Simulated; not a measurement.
**LiPS3: what the settings do to the optical spectrum**

Aim: to see which settings the spectrum of LiPS3 depends on, and what each costs.

Main program and level: unnamed code; DFT, r2SCAN, plane-wave PAW, default files, scalar-relativistic, independent-particle optical response without local fields.

This is a report of a sequence of runs, with most program output left out.

## (1) Set-up

The structure is monoclinic, space group C2/m (No. 12). The conventional cell has a = 11.116 Å, b = 7.007 Å, c = 6.525 Å, α = 90.00°, β = 125.57°, γ = 90.00°. Nearest to S lie 1 P at 1.96 Å and 2 Li at 2.56 Å. Nearest to S lie 1 P at 1.98 Å and 2 Li at 2.60 Å. S has 2 P at 2.14 Å nearest. Nearest to P lie 4 S at 1.96 to 2.14 Å. Nearest to Li lie 4 S at 2.56 to 2.60 Å. Farther neighbours and most contacts between anions are not listed.

As a file:

```cif
data_structure
_symmetry_space_group_name_H-M 'C2/m'
_symmetry_Int_Tables_number 12
_cell_length_a 11.1156
_cell_length_b 7.0070
_cell_length_c 6.5251
_cell_angle_alpha 90.000
_cell_angle_beta 125.572
_cell_angle_gamma 90.000
_cell_volume 413.38
loop_
_atom_site_label
_atom_site_type_symbol
_atom_site_symmetry_multiplicity
_atom_site_Wyckoff_symbol
_atom_site_fract_x
_atom_site_fract_y
_atom_site_fract_z
_atom_site_occupancy
S1 S 4 i 0.18080 0.50000 0.06150 1
S2 S 4 i 0.30220 0.50000 0.67390 1
S3 S 4 h 0.00000 0.22120 0.50000 1
P1 P 4 i 0.34610 0.50000 0.41940 1
Li1 Li 4 g 0.00000 0.75930 0.00000 1
```

## (2) Spectrum

The spectrum is a sum over vertical transitions between filled and empty bands at the fixed density, so many empty bands are needed.

The input, input.yaml:

```yaml
crystal:
  lattice:
    - [5.5578, -3.5035, 0.0]
    - [5.5578, 3.5035, 0.0]
    - [-3.7957895619, 0.0, 5.3074392707]
  atoms:
    - { symbol: S, position: [0.6808, 0.6808, 0.0615] }
    - { symbol: S, position: [0.3192, 0.3192, 0.9385] }
    - { symbol: S, position: [0.8022, 0.8022, 0.6739] }
    - { symbol: S, position: [0.1978, 0.1978, 0.3261] }
    - { symbol: S, position: [0.7788, 0.2212, 0.5] }
    - { symbol: S, position: [0.2212, 0.7788, 0.5] }
    - { symbol: P, position: [0.8461, 0.8461, 0.4194] }
    - { symbol: P, position: [0.1539, 0.1539, 0.5806] }
    - { symbol: Li, position: [0.2407, 0.7593, 0.0] }
    - { symbol: Li, position: [0.7593, 0.2407, 0.0] }
kpoints:
  mp_grid: { grid: [5, 5, 5] }
scf:
  occupations: { method: fixed }
hamiltonian:
  xc: r2scan
  pseudopotentials: { kind: paw }
output:
  optics:
    e_range: [0, 14]
    de: 0.05
    sigma: 0.1
    nscf_kmesh: { grid: [4, 4, 4] }
    bands: { spectra_wanted_up_to: 14 }
```

Launch:

```
dft run input.yaml --threads 4 --pin off --max-ram 8192MiB --backend cpu --events-out ev --progress --plain --runs-dir out
```

Run time: 3.2 min. Hardware: 4 threads of Intel Xeon at 2.50GHz (Skylake/Cascade Lake), shared host; peak memory 2.4 GiB; 12 min of CPU time.

Numbers from this step:

```
electronic dielectric constant ε∞, mean over x, y and z (by symmetry where fewer were run)                                                          : 5.530
absorption onset, first axis (α over 10⁴ cm⁻¹, or the direct gap if that lies higher)                                                               : 2.581 eV
main peak of Im epsilon, first axis                                                                                                                 : 7.974 eV
photocurrent from vertical transitions in a film 500 nm thick on a perfect mirror (two passes), AM1.5G, no front reflection, all carriers collected : 5.242 mA/cm²
least direct gap on the mesh                                                                                                                        : 2.560 eV
bands summed                                                                                                                                        : 81
spectra valid up to                                                                                                                                 : 19.70 eV
program's estimate of the k-sum error in Im epsilon                                                                                                 : 0.17 %
electrons in the f-sum                                                                                                                              : 42.41
```

The Im ε has structure finer than the step of the table below, so its rows give means over 0.25 eV, whole bins alone (the curve runs from 0 to 14 eV). Peaks (eV: height): E ∥ x 3.650: 7.55, 7.950: 14.9; E ∥ y 4.100: 4.04, 8.900: 13.2; E ∥ z 4.000: 4.65, 5.750: 10.3, 7.200: 7.22, 8.850: 8.53.

The Im ε by photon energy; means over each step:

```
photon energy (eV)   E ∥ x   E ∥ y   E ∥ z
              2.25  2.7e-5  2.1e-4  1.1e-5
              2.50   0.105   0.107  0.0387
              2.75    1.51    1.25   0.618
              3.00    2.18    1.44    1.24
              3.25    2.98   0.997    2.12
              3.50    5.54    2.06    2.81
              3.75    7.01    2.64    3.55
              4.00    6.05    3.67    4.27
              4.25    4.77    3.51    3.29
              4.50    5.41    2.72    3.46
              4.75    5.72    2.06    3.26
              5.00    5.26    2.11    4.04
              5.25    5.52    2.16    6.03
              5.50    5.12    2.02    7.88
              5.75    4.50    2.23    9.96
              6.00    3.80    2.45    8.53
              6.25    3.49    2.50    6.07
              6.50    3.90    2.71    4.76
              6.75    4.76    3.82    5.07
              7.00    5.13    4.53    5.94
              7.25    6.29    4.49    6.82
              7.50    7.95    5.10    5.79
              7.75    10.8    6.06    6.25
              8.00    14.1    7.03    7.32
              8.25    10.4    7.36    7.97
              8.50    7.18    7.56    7.66
              8.75    6.39    11.8    8.16
              9.00    5.53    11.9    6.92
              9.25    4.59    8.64    5.55
              9.50    5.12    6.95    5.78
              9.75    4.62    5.68    6.04
             10.00    4.23    6.02    5.17
             10.25    3.62    5.02    4.27
             10.50    3.68    4.54    4.10
             10.75    3.15    4.13    3.31
             11.00    2.82    3.92    3.05
             11.25    2.57    3.46    2.44
             11.50    2.26    3.01    2.04
             11.75    1.93    2.61    2.04
             12.00    1.66    2.48    1.76
             12.25    1.46    2.16    1.46
             12.50    1.42    1.84    1.32
             12.75    1.34    1.64    1.32
             13.00    1.14    1.52    1.33
             13.25    1.02    1.33    1.27
             13.50   0.965    1.16    1.12
             13.75   0.938    1.05   0.943
```

## (3) Scissors of 0.4 eV

A scissors shift moves all empty bands up rigidly, as a cheap stand-in for the quasiparticle correction.

input.yaml: that of step 2 with these lines changed.

```diff
@@ -28,2 +28,3 @@
     sigma: 0.1
+    scissors: 0.4
     nscf_kmesh: { grid: [4, 4, 4] }
```

Wall time 3.1 min (4 threads); peak memory 2.4 GiB.

This step gave:

- electronic dielectric constant ε∞, mean over x, y and z (by symmetry where fewer were run): 5.253
- absorption onset, first axis (α over 10⁴ cm⁻¹, or the direct gap if that lies higher): 2.973 eV
- main peak of Im epsilon, first axis: 8.374 eV
- photocurrent from vertical transitions in a film 500 nm thick on a perfect mirror (two passes), AM1.5G, no front reflection, all carriers collected: 1.979 mA/cm²
- least direct gap on the mesh: 2.960 eV
- bands summed: 79
- spectra valid up to: 19.46 eV
- electrons in the f-sum: 42.27

The Im ε, E ∥ x has structure finer than the step of the table below, so its rows give means over 0.5 eV, whole bins alone (the curve runs from 0 to 14 eV). Peaks (eV: height): base run 3.65: 7.55, 7.95: 14.9; scissors of 0.4 eV 4.05: 7.55, 8.35: 14.9.

The runs together, line E ∥ x. Im ε, E ∥ x against photon energy; means over each step:

```
photon energy (eV)  base run  scissors of 0.4 eV
               2.0         0                   0
               2.5     0.304                   0
               3.0      2.28               0.696
               3.5      5.41                2.51
               4.0      5.89                6.13
               4.5      5.33                5.49
               5.0      5.39                5.54
               5.5      5.16                5.38
               6.0      3.86                4.89
               6.5      3.97                3.68
               7.0      5.27                4.26
               7.5      8.02                5.59
               8.0      12.9                9.04
               8.5      7.51                12.5
               9.0      5.54                6.89
               9.5      4.87                5.14
              10.0      4.15                4.87
              10.5      3.58                3.98
              11.0      2.81                3.45
              11.5      2.26                2.72
              12.0      1.66                2.13
              12.5      1.41                1.58
              13.0      1.15                1.39
              13.5     0.970                1.09
```

ε∞ goes from 5.53 to 5.25, the least direct gap goes from 2.56 to 2.96 eV, the onset goes from 2.58 to 2.97 eV and the main peak goes from 7.97 to 8.37 eV, at about the same cost.

## (4) Scissors of 0.8 eV

The gap is opened by hand; the transitions move up and the static response falls.

input.yaml: that of step 3 with these lines changed.

```diff
@@ -28,3 +28,3 @@
     sigma: 0.1
-    scissors: 0.4
+    scissors: 0.8
     nscf_kmesh: { grid: [4, 4, 4] }
```

Run time: 3 min. Hardware: 4 threads; peak memory 2.3 GiB; 11 min of CPU time.

This step gave:

```
electronic dielectric constant ε∞, mean over x, y and z (by symmetry where fewer were run)                                                          : 5.013
absorption onset, first axis (α over 10⁴ cm⁻¹, or the direct gap if that lies higher)                                                               : 3.367 eV
main peak of Im epsilon, first axis                                                                                                                 : 8.774 eV
photocurrent from vertical transitions in a film 500 nm thick on a perfect mirror (two passes), AM1.5G, no front reflection, all carriers collected : 0.6500 mA/cm²
least direct gap on the mesh                                                                                                                        : 3.360 eV
bands summed                                                                                                                                        : 77
spectra valid up to                                                                                                                                 : 19.40 eV
electrons in the f-sum                                                                                                                              : 42.11
```

The Im ε, E ∥ x has structure finer than the step of the table below, so its rows give means over 0.5 eV, whole bins alone (the curve runs from 0 to 14 eV). Peaks (eV: height): base run 3.65: 7.55, 7.95: 14.9; scissors of 0.8 eV 4.45: 7.55, 8.75: 14.9.

The runs together, line E ∥ x. The Im ε, E ∥ x by photon energy; means over each step:

```
photon energy (eV)  base run  scissors of 0.8 eV
               2.0         0                   0
               2.5     0.304                   0
               3.0      2.28              2.5e-4
               3.5      5.41                1.15
               4.0      5.89                2.85
               4.5      5.33                6.65
               5.0      5.39                5.20
               5.5      5.16                5.60
               6.0      3.86                5.41
               6.5      3.97                4.57
               7.0      5.27                3.58
               7.5      8.02                4.53
               8.0      12.9                6.11
               8.5      7.51                10.4
               9.0      5.54                11.4
               9.5      4.87                6.50
              10.0      4.15                4.86
              10.5      3.58                4.84
              11.0      2.81                3.78
              11.5      2.26                3.29
              12.0      1.66                2.62
              12.5      1.41                2.00
              13.0      1.15                1.51
              13.5     0.970                1.35
```

ε∞ goes from 5.53 to 5.01, the least direct gap goes from 2.56 to 3.36 eV, the onset goes from 2.58 to 3.37 eV and the main peak goes from 7.97 to 8.77 eV, at about the same cost.

## (5) Scissors of 1.2 eV

input.yaml: that of step 4 with these lines changed.

```diff
@@ -28,3 +28,3 @@
     sigma: 0.1
-    scissors: 0.8
+    scissors: 1.2
     nscf_kmesh: { grid: [4, 4, 4] }
```

It took 2.9 min on 4 threads; peak memory 2.4 GiB; 11 min of CPU time.

Read-outs, printed or worked out from the files:

- electronic dielectric constant ε∞, mean over x, y and z (by symmetry where fewer were run): 4.802
- absorption onset, first axis (α over 10⁴ cm⁻¹, or the direct gap if that lies higher): 3.762 eV
- main peak of Im epsilon, first axis: 9.174 eV
- photocurrent from vertical transitions in a film 500 nm thick on a perfect mirror (two passes), AM1.5G, no front reflection, all carriers collected: 0.1041 mA/cm²
- least direct gap on the mesh: 3.760 eV
- bands summed: 75
- spectra valid up to: 19.31 eV
- program's estimate of the k-sum error in Im epsilon: 0.18 %
- electrons in the f-sum: 41.95

The runs together, line E ∥ x. The Im ε, E ∥ x by photon energy; read off at these points:

```
photon energy (eV)  base run  scissors of 1.2 eV
             2.250         0                   0
             2.500    0.0243                   0
             2.750      1.61                   0
             3.000      2.04                   0
             3.250      2.96                   0
             3.500      5.54                   0
             3.650      7.55             0.00395
             3.750      6.98               0.103
             4.000      6.28                2.00
             4.250      4.63                2.04
             4.500      5.50                3.09
             4.750      5.87                6.50
             4.850      5.55                7.55
             5.000      5.24                6.65
             5.250      5.60                5.78
             5.500      5.05                4.66
             5.750      4.57                5.56
             6.000      3.79                5.78
             6.250      3.49                5.21
             6.500      3.90                5.70
             6.750      4.86                4.84
             7.000      5.00                4.30
             7.250      6.12                3.74
             7.500      7.91                3.42
             7.750      10.4                4.17
             7.950      14.9                4.87
             8.000      14.9                4.90
             8.250      10.3                5.32
             8.500      7.04                6.43
             8.750      6.42                8.14
             9.000      5.49                11.5
             9.150      4.67                14.9
             9.250      4.52                14.2
             9.500      5.35                9.59
             9.750      4.46                6.64
            10.000      4.28                6.53
            10.250      3.59                5.12
            10.500      3.71                4.50
            10.750      3.09                5.34
            11.000      2.83                4.51
            11.250      2.58                3.93
            11.500      2.25                3.63
            11.750      1.92                3.69
            12.000      1.68                2.96
            12.250      1.46                2.80
            12.500      1.43                2.51
            12.750      1.35                2.21
            13.000      1.14                1.85
            13.250      1.01                1.62
            13.500     0.958                1.44
            13.750     0.944                1.43
            14.000     0.882                1.31
```

ε∞ goes from 5.53 to 4.80, the least direct gap goes from 2.56 to 3.76 eV, the onset goes from 2.58 to 3.76 eV and the main peak goes from 7.97 to 9.17 eV, at about the same cost.

## (6) Scissors of 1.6 eV

input.yaml: that of step 5 with these lines changed.

```diff
@@ -28,3 +28,3 @@
     sigma: 0.1
-    scissors: 1.2
+    scissors: 1.6
     nscf_kmesh: { grid: [4, 4, 4] }
```

It took 2.8 min on 4 threads; peak memory 2.4 GiB.

Read-outs, printed or worked out from the files:

- electronic dielectric constant ε∞, mean over x, y and z (by symmetry where fewer were run): 4.614
- absorption onset, first axis (α over 10⁴ cm⁻¹, or the direct gap if that lies higher): 4.160 eV
- main peak of Im epsilon, first axis: 9.574 eV
- least direct gap on the mesh: 4.160 eV
- spectra valid up to: 19.71 eV

The Im ε, E ∥ x has structure finer than the step of the table below, so its rows give means over 0.5 eV, whole bins alone (the curve runs from 0 to 14 eV). Peaks (eV: height): base run 3.65: 7.55, 7.95: 14.9; scissors of 1.6 eV 5.25: 7.55, 9.55: 14.9.

The runs together, line E ∥ x. The Im ε, E ∥ x by photon energy; means over each step:

```
photon energy (eV)  base run  scissors of 1.6 eV
               2.0         0                   0
               2.5     0.304                   0
               3.0      2.28                   0
               3.5      5.41                   0
               4.0      5.89              0.0770
               4.5      5.33                1.94
               5.0      5.39                4.51
               5.5      5.16                6.41
               6.0      3.86                5.12
               6.5      3.97                5.47
               7.0      5.27                5.30
               7.5      8.02                4.09
               8.0      12.9                3.74
               8.5      7.51                5.01
               9.0      5.54                7.27
               9.5      4.87                12.6
              10.0      4.15                8.49
              10.5      3.58                5.88
              11.0      2.81                4.87
              11.5      2.26                4.36
              12.0      1.66                3.64
              12.5      1.41                2.94
              13.0      1.15                2.38
              13.5     0.970                1.77
```

ε∞ goes from 5.53 to 4.61, the least direct gap goes from 2.56 to 4.16 eV, the onset goes from 2.58 to 4.16 eV and the main peak goes from 7.97 to 9.57 eV, at about the same cost.

(Part 1 of 2 ends here.)

[Logs are printed without paths, hosts, clocks, repeated set-up lines and the standing remarks that a program may print on its own settings, such as how far it seeks lower states.]

[Hosts, paths, dates, database ids (printed as entryN), source tags and the programs' standing remarks are cut or masked in the printed files.]
